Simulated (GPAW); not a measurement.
# ZrO2 (Cubic zirconia, Fm-3m): the Zr L₃ absorption edge, part 2 of 4

Aim: the dependence of the Zr L₃ near-edge features of ZrO2 (Cubic zirconia, Fm-3m) on volume.

GPAW 26.7.0; X-ray absorption from dipole matrix elements to empty bands, plane-wave PAW PBE.

So far. Step 2 (The field without a hole): The mesh shows a gap of 3.36 eV, so the hole is first treated in a charged cell, without the excited electron.

The database entry behind the starting cell differs from later determinations by our own check (about 0.5 % short), so it need not match the best structure at ambient conditions.

## 4. Spectrum with FCH, Zr atom 1

The holes are 6.2 Å apart. In GPAW the data set carries the hole's charge, so charge=0 means a charged cell and charge=-1 a neutral one. The excited electron is left out and a uniform background balances the charge. After the field has converged, empty bands are computed with the density fixed and the dipole matrix elements are summed.

The absorber has 8 O at 2.20 Å (cubic, site symmetry m-3m).

xas.py reads:

```python
import numpy as np
from ase import Atoms
from ase.parallel import parprint, paropen
from gpaw import GPAW, PW, FermiDirac, Mixer, MixerDif, setup_paths
from gpaw.test import gen
setup_paths.insert(0, '.')
gen('Zr', name='fch2p', xcname='PBE', corehole=(2, 1, 1), write_xml=True)
from gpaw.mpi import world
world.barrier()

atoms = Atoms('Zr6O12',
    cell=[[2.535, 5.07, 2.535],
     [5.07, -2.535, -2.535],
     [-2.535, 5.07, -2.535]],
    scaled_positions=[[0, 0, 0],
     [0.5, 0.33333333, 0.16666667],
     [0, 0.66666667, 0.33333333],
     [0, 0.33333333, 0.66666667],
     [0.5, 0.66666667, 0.83333333],
     [0.5, 0, 0.5],
     [0.125, 0, 0.625],
     [0.625, 0.33333333, 0.79166667],
     [0.125, 0.66666667, 0.95833333],
     [0.125, 0.33333333, 0.29166667],
     [0.625, 0.66666667, 0.45833333],
     [0.625, 0, 0.125],
     [0.375, 0, 0.875],
     [0.875, 0.33333333, 0.04166667],
     [0.375, 0.66666667, 0.20833333],
     [0.375, 0.33333333, 0.54166667],
     [0.875, 0.66666667, 0.70833333],
     [0.875, 0, 0.375]],
    pbc=True)
atoms.calc = calc = GPAW(legacy_gpaw=True, mode=PW(500, force_complex_dtype=True), xc='PBE', setups={0: 'fch2p'},
    kpts={'size': (3, 4, 4), 'gamma': True}, occupations=FermiDirac(0.02),
    charge=0, mixer=Mixer(0.1, 5, 50), maxiter=150,
    convergence={'density': 0.0001, 'eigenstates': 1e-6}, txt='scf.txt')
energy = atoms.get_potential_energy() + calc.get_reference_energy()
ef = calc.get_fermi_level()
out = dict(energy=energy, fermi=ef, forces=atoms.get_forces().tolist())
parprint(f'all-electron energy {energy:.4f} eV, Fermi level {ef:.4f} eV')
ev = np.array([[calc.get_eigenvalues(k, s) for k in range(len(calc.get_ibz_k_points()))] for s in range(calc.get_number_of_spins())])
out['homo'], out['lumo'], out['counts'] = ev[ev < ef].max(), ev[ev > ef].min(), sorted(set((ev < ef).sum((0, 2)).tolist()))
out['filled'] = (ev[:, 0] < ef).sum(1).tolist()

from ase.units import Ha
from gpaw.xas import dipole_matrix_elements
nb = int(calc.get_number_of_electrons() / 2) + 149
top, nb = nb, nb + 8 + nb // 12
nscf = calc.fixed_density(kpts={'size': (4, 5, 5), 'gamma': True}, nbands=nb,
    convergence={'bands': top, 'eigenstates': 5e-3}, maxiter=60, txt='nscf.txt')
cell = atoms.cell.array
ops = [cell.T @ U.T @ np.linalg.inv(cell.T) for U in nscf.wfs.kd.symmetry.op_scc]
filled = [72]  # bands filled in the ground state, by spin
E = np.arange(-6, 34, 0.1)
fwhm = np.interp(E, [4, 25], [1.57, 3.5])
Y, X, zero, highest = 0, 0, 1e9, 1e9
for spin in range(nscf.get_number_of_spins()):
    wfs = nscf.wfs
    mine = wfs.bd.get_slice()  # this rank's bands
    A = dipole_matrix_elements(wfs.setups[0])
    eps = np.zeros((wfs.kd.nibzkpts, nb))
    d = np.zeros((3, A.shape[1], wfs.kd.nibzkpts, nb), complex)
    for kpt in wfs.kpt_u:
        if kpt.s == spin and 0 in kpt.P_ani:
            eps[kpt.k, mine] = kpt.eps_n * Ha
            d[:, :, kpt.k, mine] = (kpt.weight * wfs.nspins / 2) ** 0.5 * np.inner(A, kpt.P_ani[0])
    world.sum(eps)
    world.sum(d)
    T = np.einsum('amkn,bmkn->abkn', d, d.conj()).real
    T = sum(np.einsum('ai,ijkn,bj->abkn', R, T, R) for R in ops) / len(ops)
    empty = np.ones_like(eps, bool) & (np.arange(nb) >= filled[spin])
    zero, highest = min(zero, eps[empty].min()), min(highest, eps[:, top - 1].min())
    lines = [(eps, T, empty)] if spin == 0 else lines + [(eps, T, empty)]
for eps, T, empty in lines:
    f = np.einsum('aakn->akn', T).reshape(3, -1)
    x = eps.ravel() - zero
    w = np.interp(x, E, fwhm) / 2.35482
    g = np.exp(-0.5 * ((E[:, None] - x) / w) ** 2) / (w * (2 * np.pi) ** 0.5)
    Y = Y + (f * empty.ravel()) @ g.T
    X = X + (f * ~empty.ravel()) @ g.T
out.update(E=E.round(2).tolist(), xas=Y.tolist(), xes=X.tolist(), zero=zero, valid=highest - zero, nk=len(eps), nb=nb)
for i in range(0, len(E), 10):
    parprint(f'{E[i]:7.2f}', *(f'{v:10.3e}' for v in Y[:, i]))
import json
with paropen('out.json', 'w') as f:
    json.dump(out, f)
```

On the command line:

```console
$ OMP_NUM_THREADS=1 mpirun -n 4 gpaw python xas.py
```

Numbers of over 12 decimals in the logs are rounded to 6 here.

Log:

```text
Input parameters:
  convergence: {density: 0.0001,
                eigenstates: 1e-06}
  kpts: {gamma: True,
         size: (3, 4, 4)}
  maxiter: 150
  mixer: {backend: pulay,
          beta: 0.1,
          method: separate,
          nmaxold: 5,
          weight: 50}
  mode: {ecut: 500.0,
         force_complex_dtype: True,
         name: pw}
  occupations: {fixmagmom: False,
                name: fermi-dirac,
                width: 0.02}
  setups: {0: fch2p}
  xc: PBE

Initialize ...

[... PAW data sets ...]

Reference energy: -609599.501082  # eV

Spin-paired calculation

[... convergence settings ...]
Symmetries present (total): 4
  [... symmetry matrices ...]

48 k-points: 3 x 4 x 4 Monkhorst-Pack grid + [0.000000,1/8,1/8]
17 k-points in the irreducible part of the Brillouin zone
       k-points in crystal coordinates                weights
   0:     0.00000000    0.00000000    0.00000000          1/48
   1:     0.00000000    0.25000000   -0.25000000          4/48
   2:     0.00000000    0.25000000    0.00000000          2/48
   3:     0.00000000    0.25000000    0.50000000          2/48
   4:     0.00000000    0.50000000    0.00000000          1/48
   5:     0.00000000    0.50000000    0.25000000          4/48
   6:     0.00000000    0.50000000    0.50000000          2/48
   7:     0.33333333   -0.25000000    0.50000000          2/48
   8:     0.33333333    0.00000000    0.00000000          2/48
   9:     0.33333333    0.00000000    0.25000000          4/48
          ...
  16:     0.33333333    0.50000000    0.50000000          4/48

Wave functions: Plane wave expansion
  Cutoff energy: 500.000 eV
  Number of coefficients (min, max): 4944, 4985
  Pulay-stress correction: 0.000000 eV/Ang^3 (de/decut=0.000000)
  Using FFTW library
  Wavefunction extrapolation:
    Improved wavefunction reuse through dual PAW basis

Occupation numbers: Fermi-Dirac:
  width: 0.0200  # eV

Eigensolver
   Davidson(niter=2)

Densities:
  Coarse grid: 35*35*35 grid
  Fine grid: 70*70*70 grid
  Total Charge: 1.000000

Density mixing:
  Method: separate
  Backend: pulay
  Linear mixing parameter: 0.1
  old densities: 5
  Width of damping distribution: 1.1
  Damping of long wavelength oscillations: 50

[... Hamiltonian set-up ...]
Number of atoms: 18
Number of atomic orbitals: 126
Number of bands in calculation: 91
Number of valence electrons: 144
Bands to converge: occupied

... initialized

Initializing position-dependent things.

Density initialized from atomic densities
Creating initial wave functions:
  91 bands from LCAO basis set

                 O
               O      O
             Zr
           O     OZr   O
         O     O      O
          Zr       Zr
            ZrO     O
               O
                Zr

Atomic positions and initial magnetic moments

Positions:
   0 Zr     0.000000    0.000000    0.000000    ( 0.0000,  0.0000,  0.0000)
   1 Zr     2.535000    2.535000    0.000000    ( 0.0000,  0.0000,  0.0000)
   2 Zr     2.535000   -0.000000   -2.535000    ( 0.0000,  0.0000,  0.0000)
   3 Zr    -0.000000    2.535000   -2.535000    ( 0.0000,  0.0000,  0.0000)
   4 Zr     2.535000    5.070000   -2.535000    ( 0.0000,  0.0000,  0.0000)
   5 Zr     0.000000    5.070000    0.000000    ( 0.0000,  0.0000,  0.0000)
   6 O     -1.267500    3.802500   -1.267500    ( 0.0000,  0.0000,  0.0000)
[...]
15 O      1.267500    3.802500   -1.267500    ( 0.0000,  0.0000,  0.0000)
  16 O      3.802500    6.337500   -1.267500    ( 0.0000,  0.0000,  0.0000)
  17 O      1.267500    6.337500    1.267500    ( 0.0000,  0.0000,  0.0000)

Unit cell:
           periodic     x           y           z      points  spacing
  1. axis:    yes    2.535000    5.070000    2.535000    35     0.1673
  2. axis:    yes    5.070000   -2.535000   -2.535000    35     0.1536
  3. axis:    yes   -2.535000    5.070000   -2.535000    35     0.1469

  Lengths:   6.209456   6.209456   6.209456
  Angles:  120.000000  70.528779  99.594068

Effective grid spacing dv^(1/3) = 0.1658

iter:   1  -203.811486
iter:   2  -192.142891   -0.44  -0.89
iter:   3  -181.335627   +0.21  -1.00
iter:   4  -181.607519   -1.21  -1.36
iter:   5  -181.741350   -1.61  -1.40
iter:   6  -182.103388   -0.78  -1.56
iter:   7  -181.539865   -1.58  -1.87
iter:   8  -181.582833   -1.97  -2.48
iter:   9  -181.628598   -1.78  -2.35
iter:  10  -181.534795   -2.48  -2.21
iter:  11  -181.535723   -2.77  -2.85
iter:  12  -181.535359c  -4.31  -3.18
iter:  13  -181.535554c  -3.90  -3.24
iter:  14  -181.535285c  -5.46  -3.53
iter:  15  -181.535260c  -4.73  -3.69
iter:  16  -181.535328c  -5.04  -3.74
iter:  17  -181.535266c  -5.82  -3.81
iter:  18  -181.535263c  -5.81  -4.31c
iter:  19  -181.535264c  -7.28c -4.66c

Converged after 19 iterations.

Dipole moment: (-0.000000, 0.000000, 0.000000) |e|*Ang

Energy contributions relative to reference atoms: (reference = -609599.501082)

Kinetic:        +70.603691
Potential:     -113.558251
External:        +0.000000
XC:            -139.656968
Entropy (-ST):   -0.000000
Local:           +1.076263
SIC:             +0.000000
--------------------------
Free energy:   -181.535264
Extrapolated:  -181.535264

Showing only first 2 kpts
 Kpt  Band  Eigenvalues  Occupancy
  0    70      7.68263    2.00000
  0    71      7.72440    2.00000
  0    72      9.85293    0.00000
  0    73      9.96742    0.00000

  1    70      7.68915    2.00000
  1    71      7.74033    2.00000
  1    72      9.97037    0.00000
[...]
Fermi level: 9.11566

Gap: 1.594 eV
Transition (v -> c):
  (s=0, k=4, n=71, [0.00, 0.50, 0.00]) -> (s=0, k=0, n=72, [0.00, 0.00, 0.00])
Direct/indirect transitions are different
Direct gap: 1.612 eV
Transition at: (s=0, k=4, n=71, [0.00, 0.50, 0.00])

Forces in eV/Ang:
  0 Zr    0.00000    0.00000   -0.00000
  1 Zr    0.39303    0.00000   -0.39303
  2 Zr   -0.00624    0.00000    0.00624
  3 Zr    0.00624    0.00000   -0.00624
  4 Zr   -0.39303    0.00000    0.39303
  5 Zr    0.00000    0.00000    0.00000
  6 O    -0.84189    0.67857   -0.84189
[...]
15 O    -0.13979   -0.14169   -0.03623
 16 O     0.83942    0.83653   -0.67700
 17 O     0.84189   -0.67857    0.84189
Scalar-relativistic atomic PBE calculation for Zr (Zirconium, Z=40)
Core hole in 2p state (2p occupation: 5.0)
750 radial gridpoints.
|------------------------------------------------|
|------------------------------------------------|
[... the atom generator's iteration count ...]

Energy contributions:
-------------------------
Kinetic:    +3613.302408
XC:          -109.827760
Potential:  -7018.231933
-------------------------
Total:      -3514.757286

state      eigenvalue         ekin         rmax
-----------------------------------------------
1s^2.0 :  -660.291809   831.940979        0.024
2s^2.0 :   -94.128116   169.777823        0.136
2p^5.0 :   -84.736872   163.903555        0.109
3s^2.0 :   -16.209396    44.781389        0.402
3p^6.0 :   -13.040828    41.600446        0.394
3d^10.0:    -7.804118    37.133232        0.335
4s^2.0 :    -2.561852     9.890057        1.043
4p^6.0 :    -1.711222     8.064984        1.126
4d^2.0 :    -0.520393     4.289153        1.409
5s^2.0 :    -0.422467     1.550465        2.810
5p^0.0 :    -0.268081     1.039057        3.382
-----------------------------------------------
(units: Bohr and Hartree)

Generating PAW setup
Kinetic energy of the core from tauc = 3596.65002498771
Cutoffs:
rc(s)=2.500
rc(p)=2.520
rc(d)=2.350
rc(vbar)=2.400
rc(comp)=2.370
rc(nct)=2.520

Kinetic energy of the core states: 3533.453156
Charge: 1.0
Core electrons: 27.0
Valence electrons: 12.0
Pseudo-core charge: 0.000500
Shape function alpha=1.780
Pseudo-electron charge 6.333095
state    eigenvalue         norm
--------------------------------
4s(2) :    -2.561852     0.462666
5s(2) :    -0.422467     0.974861
4p(6) :    -1.711222     0.348965
5p(0) :    -0.268081     0.964401
4d(2) :    -0.520393     0.681877
*d    :     0.479607
--------------------------------

Diagonalizing with gridspacing h=0.050

state   all-electron     PAW
-------------------------------
4s:      -2.561852    -2.562342
4p:      -1.711222    -1.711912
4d:      -0.520393    -0.521026
*f:                   -0.034604
-------------------------------
all-electron energy -609781.0363 eV, Fermi level 9.1157 eV
[...]
31.00  1.090e-05  1.085e-05  1.090e-05
  32.00  1.148e-05  1.147e-05  1.148e-05
  33.00  1.112e-05  1.118e-05  1.112e-05
```

The job ended after 4.6 min (4 MPI ranks of Intel Xeon Platinum 8488C (Sapphire Rapids), shared host; peak memory 0.71 GiB; 18 min of CPU time).

The Zr L₃ spectrum, Zr atom 1, full core hole (charged cell) (energy from the lowest empty level; intensity scaled to a mean of 1 over the first 20 eV):

| E (eV) | intensity |
| --- | --- |
| -2.0 | 0.02 |
| -1.5 | 0.18 |
| -1.0 | 0.84 |
| -0.5 | 2.46 |
| 0.0 | 4.11 |
| 0.5 | 4.04 |
| 1.0 | 2.86 |
| 1.5 | 2.80 |
| 2.0 | 3.96 |
| 2.5 | 4.78 |
| 3.0 | 4.59 |
| 3.5 | 3.49 |
| 4.0 | 1.95 |
| 4.5 | 0.85 |
| 5.0 | 0.46 |
| 5.5 | 0.46 |
| 6.0 | 0.45 |
| 6.5 | 0.38 |
| 7.0 | 0.28 |
| 7.5 | 0.19 |
| 8.0 | 0.15 |
| 8.5 | 0.14 |
| 9.0 | 0.15 |
| 9.5 | 0.16 |
| 10.0 | 0.17 |
| 10.5 | 0.18 |
| 11.0 | 0.18 |
| 11.5 | 0.18 |
| 12.0 | 0.19 |
| 12.5 | 0.20 |
| 13.0 | 0.20 |
| 13.5 | 0.19 |
| 14.0 | 0.18 |
| 14.5 | 0.17 |
| 15.0 | 0.19 |
| 15.5 | 0.22 |
| 16.0 | 0.28 |
| 16.5 | 0.34 |
| 17.0 | 0.42 |
| 17.5 | 0.49 |
| 18.0 | 0.55 |
| 18.5 | 0.58 |
| 19.0 | 0.57 |
| 19.5 | 0.53 |
| 20.0 | 0.48 |
| 20.5 | 0.42 |
| 21.0 | 0.37 |
| 21.5 | 0.33 |
| 22.0 | 0.31 |
| 22.5 | 0.30 |
| 23.0 | 0.31 |
| 23.5 | 0.33 |
| 24.0 | 0.36 |
| 24.5 | 0.39 |
| 25.0 | 0.42 |
| 25.5 | 0.43 |
| 26.0 | 0.43 |
| 26.5 | 0.42 |
| 27.0 | 0.40 |
| 27.5 | 0.39 |
| 28.0 | 0.39 |
| 28.5 | 0.40 |
| 29.0 | 0.42 |
| 29.5 | 0.45 |
| 30.0 | 0.49 |
| 30.5 | 0.53 |
| 31.0 | 0.56 |
| 31.5 | 0.58 |
| 32.0 | 0.59 |

Main maxima below 30 eV (height): 0.2 eV (4.34), 2.6 eV (4.84) and 18.6 eV (0.58). At an L edge the dipole rule selects empty d (and weakly s) states on the absorber, and the strong line at the onset measures the empty part of its d band.

The energy difference (zero at 2243 eV) isn't read as a photon energy: for so heavy an absorber the terms left out (core spin–orbit splitting, the hole's spin, the functional's error) amount to tens of eV or more.

## 5. Supercell without a hole, the energy reference

The cell changes for the next run, so it gets a reference energy of its own.

The cell differs from the one that the last finished run ended in (a 6.209 → 6.083 Å, b 6.209 → 6.083 Å, c 6.209 → 6.083 Å).

scf.py reads:

```python
import numpy as np
from ase import Atoms
from ase.parallel import parprint, paropen
from gpaw import GPAW, PW, FermiDirac, Mixer, MixerDif, setup_paths
from gpaw.test import gen
setup_paths.insert(0, '.')
gen('Zr', name='nch2p', xcname='PBE', corehole=(2, 1, 0), write_xml=True)
from gpaw.mpi import world
world.barrier()

atoms = Atoms('Zr6O12',
    cell=[[2.48325079, 4.96650157, 2.48325079],
     [4.96650157, -2.48325079, -2.48325079],
     [-2.48325079, 4.96650157, -2.48325079]],
    scaled_positions=[[0, 0, 0],
     [0.5, 0.33333333, 0.16666667],
     [0, 0.66666667, 0.33333333],
     [0, 0.33333333, 0.66666667],
     [0.5, 0.66666667, 0.83333333],
     [0.5, 0, 0.5],
     [0.125, 0, 0.625],
     [0.625, 0.33333333, 0.79166667],
     [0.125, 0.66666667, 0.95833333],
     [0.125, 0.33333333, 0.29166667],
     [0.625, 0.66666667, 0.45833333],
     [0.625, 0, 0.125],
     [0.375, 0, 0.875],
     [0.875, 0.33333333, 0.04166667],
     [0.375, 0.66666667, 0.20833333],
     [0.375, 0.33333333, 0.54166667],
     [0.875, 0.66666667, 0.70833333],
     [0.875, 0, 0.375]],
    pbc=True)
atoms.calc = calc = GPAW(legacy_gpaw=True, mode=PW(500, force_complex_dtype=True), xc='PBE', setups={0: 'nch2p'},
    kpts={'size': (3, 4, 4), 'gamma': True}, occupations=FermiDirac(0.02),
    charge=0, mixer=Mixer(0.1, 5, 50), maxiter=150,
    convergence={'density': 0.0001, 'eigenstates': 1e-6}, txt='scf.txt')
energy = atoms.get_potential_energy() + calc.get_reference_energy()
ef = calc.get_fermi_level()
out = dict(energy=energy, fermi=ef, forces=atoms.get_forces().tolist())
parprint(f'all-electron energy {energy:.4f} eV, Fermi level {ef:.4f} eV')
ev = np.array([[calc.get_eigenvalues(k, s) for k in range(len(calc.get_ibz_k_points()))] for s in range(calc.get_number_of_spins())])
out['homo'], out['lumo'], out['counts'] = ev[ev < ef].max(), ev[ev > ef].min(), sorted(set((ev < ef).sum((0, 2)).tolist()))
out['filled'] = (ev[:, 0] < ef).sum(1).tolist()
import json
with paropen('out.json', 'w') as f:
    json.dump(out, f)
```

On the command line:

```console
$ OMP_NUM_THREADS=1 mpirun -n 4 gpaw python scf.py
```

Log:

```text
Input parameters:
  convergence: {density: 0.0001,
                eigenstates: 1e-06}
  kpts: {gamma: True,
         size: (3, 4, 4)}
  maxiter: 150
  mixer: {backend: pulay,
          beta: 0.1,
          method: separate,
          nmaxold: 5,
          weight: 50}
  mode: {ecut: 500.0,
         force_complex_dtype: True,
         name: pw}
  occupations: {fixmagmom: False,
                name: fermi-dirac,
[...]
5s(2) :    -0.163087     0.972622
4p(6) :    -1.193129     0.434398
5p(0) :    -0.054032     0.977155
4d(2) :    -0.132306     0.812057
*d    :     0.867694
--------------------------------

Diagonalizing with gridspacing h=0.050

state   all-electron     PAW
-------------------------------
4s:      -2.002043    -2.002539
4p:      -1.193129    -1.193849
4d:      -0.132306    -0.132763
*f:                    0.061535
-------------------------------
all-electron energy -612013.4823 eV, Fermi level 9.9274 eV
[key lines of the parts left out:]
Converged after 16 iterations.
Dipole moment: (0.000000, -0.000000, -0.000000) |e|*Ang
Free energy:   -161.826224
Fermi level: 9.92735
```

It took 76 s on 4 MPI ranks; peak memory 0.38 GiB; 5 min of CPU time.

Reference energy: -612013.482 eV with the cores included.

## 6. Spectrum with FCH, Zr atom 1

Shorter bonds are expected to push antibonding states and scattering resonances up, and longer ones down; the cell is scaled to test that.

Changed against the first core-hole run: volume scale from 1 to 0.94.

xas.py: that of step 4 with these lines changed.

```diff
@@ -11,5 +11,5 @@
 atoms = Atoms('Zr6O12',
-    cell=[[2.535, 5.07, 2.535],
-     [5.07, -2.535, -2.535],
-     [-2.535, 5.07, -2.535]],
+    cell=[[2.48325079, 4.96650157, 2.48325079],
+     [4.96650157, -2.48325079, -2.48325079],
+     [-2.48325079, 4.96650157, -2.48325079]],
     scaled_positions=[[0, 0, 0],
@@ -47,3 +47,3 @@
 from gpaw.xas import dipole_matrix_elements
-nb = int(calc.get_number_of_electrons() / 2) + 149
+nb = int(calc.get_number_of_electrons() / 2) + 142
 top, nb = nb, nb + 8 + nb // 12
```

On the command line:

```console
$ OMP_NUM_THREADS=1 mpirun -n 4 gpaw python xas.py
```

Log:

```text
Input parameters:
  convergence: {density: 0.0001,
                eigenstates: 1e-06}
  kpts: {gamma: True,
         size: (3, 4, 4)}
  maxiter: 150
  mixer: {backend: pulay,
          beta: 0.1,
          method: separate,
          nmaxold: 5,
          weight: 50}
  mode: {ecut: 500.0,
         force_complex_dtype: True,
         name: pw}
  occupations: {fixmagmom: False,
                name: fermi-dirac,
[...]
*d    :     0.479607
--------------------------------

Diagonalizing with gridspacing h=0.050

state   all-electron     PAW
-------------------------------
4s:      -2.561852    -2.562342
4p:      -1.711222    -1.711912
4d:      -0.520393    -0.521026
*f:                   -0.034604
-------------------------------
all-electron energy -609781.2946 eV, Fermi level 9.7542 eV
[...]
32.00  1.060e-05  1.055e-05  1.060e-05
  33.00  1.122e-05  1.119e-05  1.122e-05
[key lines of the parts left out:]
Converged after 19 iterations.
Dipole moment: (0.000000, -0.000000, -0.000000) |e|*Ang
Free energy:   -181.793495
Fermi level: 9.75418
```

It took 5.5 min on 4 MPI ranks; peak memory 0.8 GiB.

| E (eV) | first run | this run |
| --- | --- | --- |
| -2.0 | 0.02 | 0.02 |
| -1.0 | 0.84 | 0.76 |
| 0.0 | 4.11 | 3.95 |
| 1.0 | 2.86 | 2.67 |
| 2.0 | 3.96 | 3.02 |
| 3.0 | 4.59 | 4.50 |
| 4.0 | 1.95 | 3.07 |
| 5.0 | 0.46 | 0.60 |
| 6.0 | 0.45 | 0.46 |
| 7.0 | 0.28 | 0.38 |
| 8.0 | 0.15 | 0.21 |
| 9.0 | 0.15 | 0.16 |
| 10.0 | 0.17 | 0.18 |
| 11.0 | 0.18 | 0.17 |
| 12.0 | 0.19 | 0.16 |
| 13.0 | 0.20 | 0.18 |
| 14.0 | 0.18 | 0.19 |
| 15.0 | 0.19 | 0.19 |
| 16.0 | 0.28 | 0.24 |
| 17.0 | 0.42 | 0.35 |
| 18.0 | 0.55 | 0.49 |
| 19.0 | 0.57 | 0.58 |
| 20.0 | 0.48 | 0.54 |
| 21.0 | 0.37 | 0.42 |
| 22.0 | 0.31 | 0.33 |
| 23.0 | 0.31 | 0.29 |
| 24.0 | 0.36 | 0.30 |
| 25.0 | 0.42 | 0.36 |
| 26.0 | 0.43 | 0.41 |
| 27.0 | 0.40 | 0.42 |
| 28.0 | 0.39 | 0.39 |
| 29.0 | 0.42 | 0.37 |
| 30.0 | 0.49 | 0.40 |
| 31.0 | 0.56 | 0.47 |
| 32.0 | 0.59 | 0.54 |

Against the first run the r.m.s. difference is 18 %. The highest intensity below 24 eV goes from 2.6 eV (4.84) to 3.2 eV (4.53).

The photon energy of the zero moves by -0.24 eV.

(Continued in part 3 of 4.)

[Banner, clock and machine lines of the logs are left out without a mark of their own.]

[Logs are printed without paths, hosts, clocks, repeated set-up lines and the standing remarks that a program may print on its own settings, such as how far it seeks lower states.]

[Hosts, paths, dates, database ids (printed as entryN), source tags and the programs' standing remarks are cut or masked in the printed files.]

[Lists of maxima count a maximum above −3 eV only where it reaches 4 % of the highest in the window and stands out from its surroundings by 2 % of it (1.5 % where it reaches 55 %); shoulders and weaker maxima are passed over, and of the rest the first, up to two pre-edge ones and the few strongest are named.]
